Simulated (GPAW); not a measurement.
# Cost against accuracy in the optics of SnSe2, part 2 of 2

Aim: to see which settings the spectrum of SnSe2 depends on, and what each costs.

GPAW 26.7.0; DFT, RPBE, plane-wave PAW (GPAW data sets), scalar-relativistic, RPA, optical limit.

So far, electronic dielectric constant ε∞, mean over x, y and z (by symmetry where fewer were run): step 4 (dielectric function, RPA) 9.10.

## Step 7: Local-field cutoff, 15 eV (continued)

The runs together. Im ε against photon energy; read off at these points:

| photon energy (eV) | base run | local-field cutoff, 15 eV |
| --- | --- | --- |
| 0.00 | 0 | 0 |
| 0.50 | 0.111 | 0.115 |
| 1.00 | 0.468 | 0.484 |
| 1.50 | 3.26 | 3.38 |
| 1.77 | 8.38 | 8.62 |
| 2.00 | 6.39 | 6.63 |
| 2.13 | 7.24 | 7.49 |
| 2.50 | 5.18 | 5.38 |
| 3.00 | 2.24 | 2.44 |
| 3.50 | 1.43 | 1.59 |
| 4.00 | 1.28 | 1.41 |
| 4.50 | 2.13 | 2.34 |
| 5.00 | 4.88 | 5.59 |
| 5.50 | 6.63 | 7.67 |
| 6.00 | 5.27 | 6.98 |
| 6.50 | 4.43 | 5.91 |
| 6.87 | 5.02 | 6.40 |
| 7.00 | 4.49 | 5.56 |
| 7.50 | 4.51 | 4.98 |
| 8.00 | 3.25 | 4.01 |
| 8.50 | 3.43 | 5.29 |
| 9.00 | 5.59 | 7.86 |
| 9.22 | 5.94 | 8.36 |
| 9.50 | 6.20 | 7.98 |
| 9.62 | 6.35 | 7.59 |
| 10.00 | 5.17 | 6.35 |
| 10.50 | 4.31 | 4.23 |
| 11.00 | 3.71 | 3.36 |
| 11.50 | 3.38 | 2.68 |
| 12.00 | 2.46 | 1.70 |
| 12.50 | 1.76 | 1.42 |
| 13.00 | 1.35 | 1.13 |
| 13.50 | 1.10 | 0.945 |
| 14.00 | 0.895 | 0.761 |
| 14.50 | 0.889 | 0.650 |
| 15.00 | 0.836 | 0.584 |
| 15.50 | 0.638 | 0.448 |
| 16.00 | 0.613 | 0.409 |
| 16.50 | 0.524 | 0.360 |
| 17.00 | 0.480 | 0.341 |
| 17.50 | 0.442 | 0.312 |
| 18.00 | 0.371 | 0.275 |
| 18.50 | 0.311 | 0.229 |
| 19.00 | 0.310 | 0.229 |
| 19.50 | 0.272 | 0.212 |
| 20.00 | 0.255 | 0.183 |
| 20.50 | 0.242 | 0.180 |
| 21.00 | 0.214 | 0.159 |
| 21.50 | 0.203 | 0.155 |
| 22.00 | 0.185 | 0.133 |
| 22.50 | 0.193 | 0.139 |
| 23.00 | 0.179 | 0.124 |
| 23.50 | 0.189 | 0.142 |
| 24.00 | 0.192 | 0.122 |
| 24.50 | 0.199 | 0.135 |
| 25.00 | 0.240 | 0.146 |
| 25.50 | 0.266 | 0.199 |
| 26.00 | 0.303 | 0.241 |
| 26.50 | 0.280 | 0.238 |
| 27.00 | 0.340 | 0.297 |
| 27.50 | 0.303 | 0.244 |
| 28.00 | 0.290 | 0.205 |
| 28.50 | 0.233 | 0.148 |
| 29.00 | 0.167 | 0.0910 |

ε∞ along z goes from 7.64 to 8.30, at about the same cost with the bands' step included (this step alone took 50 s, against 60 s). The two runs hold different numbers of directions, so their times don't compare closely.

## Step 8: Tetrahedron sum

Another way to do the sum over the zone.

Contents of df.py:

```python
from gpaw.response.df import DielectricFunction

df = DielectricFunction('full.gpw', frequencies={'type': 'nonlinear', 'domega0': 0.03, 'omega2': 8},
                        ecut=80,
                        eta=0.1,
                        nbands=51,
                        integrationmode='tetrahedron integration',
                        txt='df.txt')
for direction in ['x']:
    df.get_dielectric_function(xc='RPA', direction=direction, filename=f'df_{direction}.csv')
```

The run is started by

```sh
OMP_NUM_THREADS=1 python df.py
```

Numbers of over 12 decimals in the logs are rounded to 6 here.

Log:

```text
Using integrator: TetrahedronIntegrator
NonLinearFrequencyDescriptor(from 0.000 to 54.791 eV, 477 points)
Nonperiodic BCs:  [False False False]
Using integrator: TetrahedronIntegrator
NonLinearFrequencyDescriptor(from 0.000 to 54.791 eV, 477 points)
Nonperiodic BCs:  [False False False]

Calculating chi0 body with:
    Ground state adapter containing:
    Number of spins: 1
    Number of kpoints: 864
    Number of irreducible kpoints: 242
    Number of completely occupied states: 13
    Number of partially occupied states: 13

    Linear response parametrization:
[...]
242 groups of equivalent kpoints. 71.990741% reduction.

Calculating chi0 optical extensions with:
    Ground state adapter containing:
    Number of spins: 1
    Number of kpoints: 864
    Number of irreducible kpoints: 242
    Number of completely occupied states: 13
    Number of partially occupied states: 13

    Linear response parametrization:
    Number of frequency points: 477
    Planewave cutoff: 80.0
    Number of bands: 51
    Number of planewaves: 135
    Broadening (eta): 0.1
Integrating chi0 head and wings.

Symmetries of q_c:
    Direct symmetries (Uq -> q): 4
    Indirect symmetries (TUq -> q): 0
In total 4 allowed symmetries.

242 groups of equivalent kpoints. 71.990741% reduction.
```

The job ended after 89 s (1 thread of Arm Neoverse V2, shared host; peak memory 0.66 GiB).

Numbers from this step:

```
electronic dielectric constant ε∞ along x                 : 8.507
centre of weight of the strongest loss peak in the window : 17.31 eV
```

The tetrahedron sum gives smoother curves; where it departs from the point sum, at least one of the two isn't converged on this mesh.

The Im ε has structure finer than the step of the table below, so its rows give means over 1 eV, whole bins alone (the curve runs from 0 to 29.1 eV). Peaks (eV: height): base run 3.6: 12.9, 4.3: 15.7, 5.0: 14.7; tetrahedron sum 5.1: 11.5.

The runs together. Table of Im ε by photon energy; means over each step:

| photon energy (eV) | base run | tetrahedron sum |
| --- | --- | --- |
| 1 | 0.470 | 0.211 |
| 2 | 3.95 | 2.93 |
| 3 | 6.62 | 5.15 |
| 4 | 12.4 | 9.76 |
| 5 | 12.3 | 11.1 |
| 6 | 8.30 | 8.46 |
| 7 | 5.27 | 5.55 |
| 8 | 2.95 | 2.98 |
| 9 | 3.27 | 2.98 |
| 10 | 2.11 | 2.05 |
| 11 | 1.55 | 1.54 |
| 12 | 1.12 | 1.15 |
| 13 | 0.911 | 0.905 |
| 14 | 0.826 | 0.806 |
| 15 | 0.705 | 0.729 |
| 16 | 0.515 | 0.530 |
| 17 | 0.379 | 0.381 |
| 18 | 0.325 | 0.335 |
| 19 | 0.332 | 0.332 |
| 20 | 0.297 | 0.303 |
| 21 | 0.285 | 0.277 |
| 22 | 0.232 | 0.230 |
| 23 | 0.216 | 0.216 |
| 24 | 0.190 | 0.188 |
| 25 | 0.211 | 0.211 |
| 26 | 0.257 | 0.255 |
| 27 | 0.304 | 0.322 |
| 28 | 0.256 | 0.262 |

ε∞ along x goes from 9.83 to 8.51 and the centre of weight of the strongest loss peak goes from 17.5 to 17.3 eV, at about the same cost with the bands' step included (this step alone took 89 s, against 60 s). The two runs hold different numbers of directions, so their times don't compare closely.

## Step 9: The ladder

Missteps, static runs and runs along another axis are left out of this table.

Times include the step that made the bands; memory is that of the last step alone.

Times are for 1 thread of Arm Neoverse V2, shared host. Results by setting:

| no. | run | electronic dielectric constant ε∞ along x | time | memory (GiB) |
| --- | --- | --- | --- | --- |
| 1 | dielectric function, RPA | 9.834 | 7.8 min | 0.66 |
| 2 | fewer bands | 9.736 | 7.3 min | 0.61 |
| 3 | tetrahedron sum | 8.507 | 8.3 min | 0.66 |

## Step 10: Summary of results

| Property | Result |
| --- | --- |
| electronic dielectric constant ε∞, mean over x, y and z (by symmetry where fewer were run) (RPA) | 9.10 |
| centre of weight of the strongest loss peak in the window, first axis | 17.5 eV |

In words: ε∞, missteps apart, moves most in “tetrahedron sum, E ∥ x” (-13 %) and “local-field cutoff, 15 eV, E ∥ z” (+9 %). It changes by under 1 % in “fewer bands, E ∥ x”. On the mesh the gap is 0.81 eV and the least direct gap 1.24 eV, so on this mesh the band edges lie at different points. Across the runs of step 9 the electronic dielectric constant ε∞ along x runs from 8.51 (tetrahedron sum) to 9.83 (dielectric function, RPA). Excitons and phonon-assisted transitions are missing; RPBE gaps are as a rule too small, which pulls the onset down and ε∞ up. Spin-orbit coupling is left out although heavy atoms are present. The curves end at 29 eV, about where the summed bands run out. In the base run the sum runs over mesh points 0.17 Å⁻¹ apart with no interpolation, so peaks are partly noise of the mesh; over so small a direct gap single mesh points weigh heavily, so ε∞, n and their changes from run to run can be far off.

[Machine, clock and banner lines and Python warnings are left out of the logs.]

[Logs are printed without paths, hosts, clocks, repeated set-up lines and the standing remarks that a program may print on its own settings, such as how far it seeks lower states.]

[Hosts, paths, dates, database ids (printed as entryN), source tags and the programs' standing remarks are cut or masked in the printed files.]
